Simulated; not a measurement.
# C (Fd-3m): Ag_C, q = −1, part 2 of 2

Aim: the structure, spin and electronic states of Ag_C in C (Fd-3m) with charge −1. The model is a cell of 128 host atoms with 1 C taken out and 1 Ag put in.

Plane-wave PAW DFT, PBEsol; relaxation and single points of a defect supercell at fixed charge in a uniform background.

So far: The starting structure; Relaxing the atoms, PBEsol.

## 3. Single point on the relaxed structure

Level of this step: plane-wave PAW DFT, PBEsol; single point of a charged defect supercell on the structure relaxed with PBEsol; PAW set soft_1.

The relaxed structure is kept and the sampling changed to a 2×2×2 shifted mesh. This run also reports how far each state near the gap is spread, and the spin density at the nuclei.

The sampling is now a 2×2×2 shifted mesh.

qm1_M2.point/input.yaml

```yaml
crystal:
  checkpoint: "../qm1_M2.relax.run"
  host: checkpoint
total_charge: -1
basis:
  ecutwfc: 420
  xc_grid: 2
hamiltonian:
  xc: pbesol
  pseudopotentials: { kind: paw, paw: { folder: soft_1 }, xc_functional: pbe }
kpoints:
  mp_grid: { grid: [2, 2, 2], shift: [0.5, 0.5, 0.5] }
magnetization:
  spin_polarized: true
  initial_magnetization: 2
  spin_locking: { lock_magnetization: hard }
scf:
  occupations: { method: fermi_dirac, width: 0.01 }
  max_iter: 80
output:
  forces: true
  eigenvalues: true
  charged_corrections:
    epsilon: 5.87
    static_epsilon: 5.87
    defect_position: [0.5, 0.5, 0.5]
  eigenstates: { localisation: true }
  populations: true
  efg: {}
checkpoint:
  read: "../qm1_M2.relax.run"
  write: "../qm1_M2.point.run"
  compress: false
  write_wavefunctions: false
  write_every: 100000
```

Run with:

```sh
$ dft run input.yaml --threads 4 --pin off --max-ram 7536MiB --backend cpu --events-out ev --progress --plain --runs-dir out
```

Numbers of over 12 decimals in the logs are rounded to 6 here.

The log of the run:

```text
[...]
crystal.checkpoint: the structure is that of <dir>, a `relax` run, at its step 10: its result, under pbesol at a charge of -1 e; 128 atoms read, 0 with a starting moment; crystal.structure_sha256 for this input is
Ag: output.efg is read without spin–orbit coupling, which moves field gradients at and beside such atoms by some per cent and up to a factor of two; PAW files take it under magnetization.noncollinear and magnetization.spin_orbit
[...]
Crystal: 128 atoms, lattice volume = 718.100 Å³
Basis set: ecut = 420 eV, 14163 PW (Γ), exchange–correlation on 144×144×144 points (8 copies of the dense FFT grid, shifted against one another)
Bands: 393, of which v1, the nominal top of the filled ones, is band 264 counted from 1 (263 counted from 0)
Symmetry: 1 space group operations
[...]
k-points: 4 of 8 (time reversal used)
[...]
Stability of the state it starts from, as read at its close in the collinear treatment: not read negative (Ritz values of 1 − χ₀K, real part plus size of imaginary part, from 1.0 to 1.2, by its mixing steps under no symmetry); [...]
Starting moments: Σ|m| = 2 μB on 128 of 128 sites; this step starts from the density that it was given
[...]
iter 1 solved again at ethr=1.20e-4 eV; its pass at ethr=3.10e-3 eV (dr2=6.34e-1 eV) is discarded
[...]
SCF iter  10: F=-38818.563185 eV  HF=-38818.563185 eV  |F-HF|=7.28e-11  |Δ(HF+E_count)|=  2.55e-10  Δρ=1.22e-7 (↑8.84e-8 ↓1.22e-7)  dr2=1.62e-10  dr2_m=3.78e-11  M=2.000 μB ∫|m|=2.108 μB  ethr=1.30e-12  ⟨swp⟩=3.0  Hψ=5309  notcnv=0
SCF 1 converged in 10 iterations: F = -38818.563185 eV  dr2 = 1.62e-10
[...]
SCF converged after 10 iterations
[...]
Magnetization: 2.0000 μB (265.0000 up, 263.0000 down)
Absolute magnetization: 2.1104 μB (∫|ρ↑−ρ↓|, with the PAW one-centre terms)
[...]
Per-site moments (μB) at R_I (Å): [(-8.610342741736062e-5, 0.634427), (0.000338453, 0.634022), (-4.718061215632397e-5, 0.633912), [... 125 left out ...]
Free energy (F): -38818.563185 eV
[...]
Internal energy: -38818.563031 eV  (E = F + TS)
E sigma→0 (E₀):  -38818.563108 eV
Entropy (-TS):   -0.000154 eV (-0.001 meV/atom)
Fermi energy:    16.336223 (↑ 17.238686, ↓ 16.331775) eV
[...]
--- Forces (eV/Å), atoms counted from 1 ---
  atom   1  C      0.04060382     0.04126226     0.04136153
  atom   2  C     -0.03909037    -0.04043391    -0.03432173
  [... 51 atoms left out ...]
  atom  54  C      0.51858440     0.26237966     0.27220546
  atom  55  C      0.02080816    -0.23459282    -0.01526383
  [... 5 atoms left out ...]
  atom  61  C      0.02208822    -0.01592587    -0.23685811
  [... 16 atoms left out ...]
  atom  78  C      0.22153387     0.47869409     0.22664696
  atom  79  C     -0.22645679     0.01717227    -0.01437837
  [... 4 atoms left out ...]
  atom  84  C      0.24482554     0.23928995     0.47646165
  atom  85  Ag    -0.24821642    -0.19247826    -0.20742144
  atom  86  C     -0.09665021    -0.14977028    -0.13782672
  [... 22 atoms left out ...]
  atom 109  C     -0.01844748     0.01827303    -0.22740786
  [... 5 atoms left out ...]
  atom 115  C     -0.01795918    -0.23287220     0.02150352
  [... 13 atoms left out ...]
  max |Σ_I F_I| component: 2.03e-5 eV/Å
--- PAW observables at the nuclei: V_zz in 10²¹ V/m², potentials from the cell's mean, atoms counted from 1 ---
  [... 106 lines on atoms farther from the defect left out ...]
  atom  54  C  V_zz =    -3.109496   η = 0.0853   by run symmetry: allowed
            electrostatic potential = -421.402844 V   contact ρ = 859.660400 e/Å³   contact ρ_s (e/Å³): all electrons +0.095093, valence +0.340023
  atom  55  C  V_zz =    -0.770522   η = 0.1725   by run symmetry: allowed
[...]
atom  61  C  V_zz =    -0.767748   η = 0.1732   by run symmetry: allowed
[...]
atom  78  C  V_zz =    -2.986697   η = 0.0726   by run symmetry: allowed
[...]
atom  79  C  V_zz =    -0.764213   η = 0.1547   by run symmetry: allowed
[...]
atom  84  C  V_zz =    -3.015025   η = 0.0754   by run symmetry: allowed
[...]
atom  85  Ag V_zz =    -7.888286   η = 0.0969   by run symmetry: allowed
[...]
atom  86  C  V_zz =    -3.459936   η = 0.0123   by run symmetry: allowed
[...]
atom 109  C  V_zz =    -0.763697   η = 0.1562   by run symmetry: allowed
[...]
atom 115  C  V_zz =    -0.766501   η = 0.1592   by run symmetry: allowed
[...]
--- Charged-cell corrections in eV (Makov–Payne, q = -1.000 e, ε = 5.870) ---
[...]
E_corr1          = +0.395605  (monopole, q²α_M/2εL)
[...]
--- Band table (eV; the first three rows and the last of 8) ---
[...]
[... further k-points left out ...]
--- Löwdin populations: 128 sites ---
  site symbol       q [e]    m [muB]
     0      C      3.9923    -0.0002
     1      C      3.9928     0.0006
  [... 51 atoms left out ...]
    53      C      4.2861     0.3170
    54      C      3.9967    -0.0071
  [... 5 atoms left out ...]
    60      C      3.9968    -0.0071
  [... 16 atoms left out ...]
    77      C      4.2801     0.3289
    78      C      3.9962    -0.0073
  [... 4 atoms left out ...]
    83      C      4.2813     0.3265
    84     Ag     17.8735     0.2416
    85      C      4.3043     0.2696
  [... 22 atoms left out ...]
   108      C      3.9960    -0.0075
  [... 5 atoms left out ...]
   114      C      3.9961    -0.0074
  [... 13 atoms left out ...]
  spilling = 0.003556 (of n_electrons = 528.000000)
```

The job ended after 5.4 min (4 threads of Arm Neoverse V1, shared host; peak memory 5.7 GiB; 20 min of CPU time).

Under PBEsol at a 2×2×2 shifted mesh the largest force component on this structure is 0.52 eV/Å, so it isn't at rest in these settings.

From eigenstates.tsv, first k-point; energies on the run's zero. The participation number counts the atoms that a state is spread over, of 128; bands count from 0.

| spin | band | energy (eV) | occupation | participation | largest share on | share |
| --- | --- | --- | --- | --- | --- | --- |
| down | 257 | 12.561 | 1.00 | 114.4 | C94 | 0.01 |
| down | 258 | 12.719 | 1.00 | 23.8 | Ag85 | 0.11 |
| down | 259 | 13.004 | 1.00 | 123.1 | Ag85 | 0.02 |
| down | 260 | 13.463 | 1.00 | 121.7 | C76 | 0.01 |
| down | 261 | 13.465 | 1.00 | 121.7 | C116 | 0.01 |
| down | 262 | 16.278 | 1.00 | 7.7 | C86 | 0.29 |
| down | 263 | 16.733 | 0.00 | 8.8 | C84 | 0.25 |
| down | 264 | 16.735 | 0.00 | 8.9 | C54 | 0.21 |
| down | 265 | 18.349 | 0.00 | 115.4 | C53 | 0.01 |
| down | 266 | 18.351 | 0.00 | 115.2 | C76 | 0.01 |
| down | 267 | 18.413 | 0.00 | 115.1 | C43 | 0.02 |
| up | 259 | 12.974 | 1.00 | 123.0 | Ag85 | 0.01 |
| up | 260 | 13.442 | 1.00 | 120.6 | C76 | 0.01 |
| up | 261 | 13.444 | 1.00 | 120.6 | C116 | 0.01 |
| up | 262 | 15.890 | 1.00 | 7.5 | C86 | 0.30 |
| up | 263 | 16.267 | 1.00 | 8.6 | C78 | 0.20 |
| up | 264 | 16.278 | 1.00 | 8.7 | C54 | 0.25 |
| up | 265 | 18.335 | 0.00 | 115.8 | C53 | 0.01 |
| up | 266 | 18.337 | 0.00 | 115.6 | C76 | 0.01 |
| up | 267 | 18.398 | 0.00 | 115.7 | C43 | 0.02 |
| up | 268 | 18.429 | 0.00 | 112.5 | C119 | 0.02 |
| up | 269 | 18.430 | 0.00 | 112.5 | C118 | 0.02 |

Under PBEsol at the first k-point of a 2×2×2 shifted mesh, the highest filled state is spin up, spread over 9 of 128 atoms, and the lowest empty one, 0.45 eV above it, is spin down, spread over 9 of 128 atoms.

Löwdin populations of the atoms near the centre, and their excess over far atoms of the same element, which can also hold differences between inequivalent host sites (the log counts sites from 0):

| atom | distance from the centre (Å) | electrons | excess |
| --- | --- | --- | --- |
| Ag85 | 0.06 | 17.873 | - |
| C78 | 1.87 | 4.280 | 0.287 |
| C84 | 1.87 | 4.281 | 0.288 |
| C54 | 1.88 | 4.286 | 0.293 |
| C86 | 1.94 | 4.304 | 0.311 |
| C109 | 2.55 | 3.996 | 0.003 |
| C79 | 2.55 | 3.996 | 0.003 |
| C55 | 2.55 | 3.997 | 0.004 |

The largest moments in the atoms' spheres: Ag85 0.22, C78 0.13, C84 0.13, C54 0.13, C86 0.11, C102 0.02 μB.

Isotropic hyperfine couplings from the contact spin densities (Fermi contact term with core polarisation, no dipolar part), the largest:

| atom | isotope | distance from the centre (Å) | contact spin density (e/Å³) | A (MHz) |
| --- | --- | --- | --- | --- |
| Ag85 | 107Ag | 0.06 | -1.64 | 22.1 |
| C70 | 13C | 3.91 | 0.126 | 10.5 |
| C102 | 13C | 3.90 | 0.124 | 10.4 |
| C82 | 13C | 3.91 | 0.124 | 10.3 |
| C114 | 13C | 3.90 | 0.124 | 10.3 |
| C90 | 13C | 3.91 | 0.124 | 10.3 |
| C72 | 13C | 3.90 | 0.124 | 10.3 |
| C30 | 13C | 3.91 | 0.124 | 10.3 |
| C24 | 13C | 3.90 | 0.123 | 10.3 |
| C22 | 13C | 3.91 | 0.117 | 9.8 |

From the caveats of place-levels on the PBEsol run of this state at a 2×2×2 shifted mesh, each cut to its opening words:

- charge −1 (2 μB): its alignment with the host at atomic sites is doubtful: the mean over the far sites moves by +0.0651 eV from their farther parts to their nearer, more than [...]

## 4. Outcome

```
charge                                                                 : −1
total moment                                                           : 2.00 μB, locked in the input
energy gained in the first finished relaxation of this state as set up : 24.64 eV, from the randomly displaced start
largest displacement from the ideal sites                              : 0.40 Å
neighbours of Ag85                                                     : C 1.88, C 1.89, C 1.89, C 1.89, C 2.53, C 2.53, C 2.54, C 2.55, C 2.55, C 2.55, C 2.56, C 2.56, C 2.56 Å
correction by place-levels, image charge and alignment (PBEsol)        : 0.01 eV
move of Ag85 off its site                                              : 0.06 Å
highest filled state at the first k-point                              : spin up, spread over 9 of 128 atoms
lowest empty state at the first k-point                                : 0.45 eV above it, spin down, spread over 9 of 128 atoms
```

At charge −1 the cell relaxes by 24.64 eV from its start (a figure that depends in part on that start) in its first finished relaxation; after the last one (PBEsol) atoms stand up to 0.40 Å from the ideal sites; at the first k-point the highest filled state is spread over 9 of 128 atoms and the lowest empty one lies 0.45 eV above it. place-levels (PBEsol) holds charge −1 at 2 μB (lowest) and 0 μB (0.05 eV over the lowest), and puts (0/−1) at 2.55 eV above the valence top, with a gap of 4.02 eV. The energy fell by 24.643 eV from the randomly displaced start; against the sites as typed, C86 ends farthest off, by 0.40 Å, once the mean shift is taken out. Against a neutral run at the same places, place-levels reads the difference in charge as narrow (1.34 Å where it is widest against the cell, wide from 1.42 Å); the carrier so read can be that of either run. Limits: PBEsol makes the gap too small and tends to spread out bound carriers; spin–orbit coupling, which can matter with heavy atoms, is left out; force components of up to 0.52 eV/Å remain in a run at the final settings.

[Logs are printed without paths, hosts, clocks, repeated set-up lines and the standing remarks that a program may print on its own settings, such as how far it seeks lower states.]

[Hosts, paths, dates, database ids (printed as entryN), source tags and the programs' standing remarks are cut or masked in the printed files.]

[A defect's name tells the site on which it was built; relaxed atoms can leave that site.]

[For some hosts the program warned that the k-mesh of the response run may be too coarse for force constants and the static dielectric constant; such warnings are not shown here.]
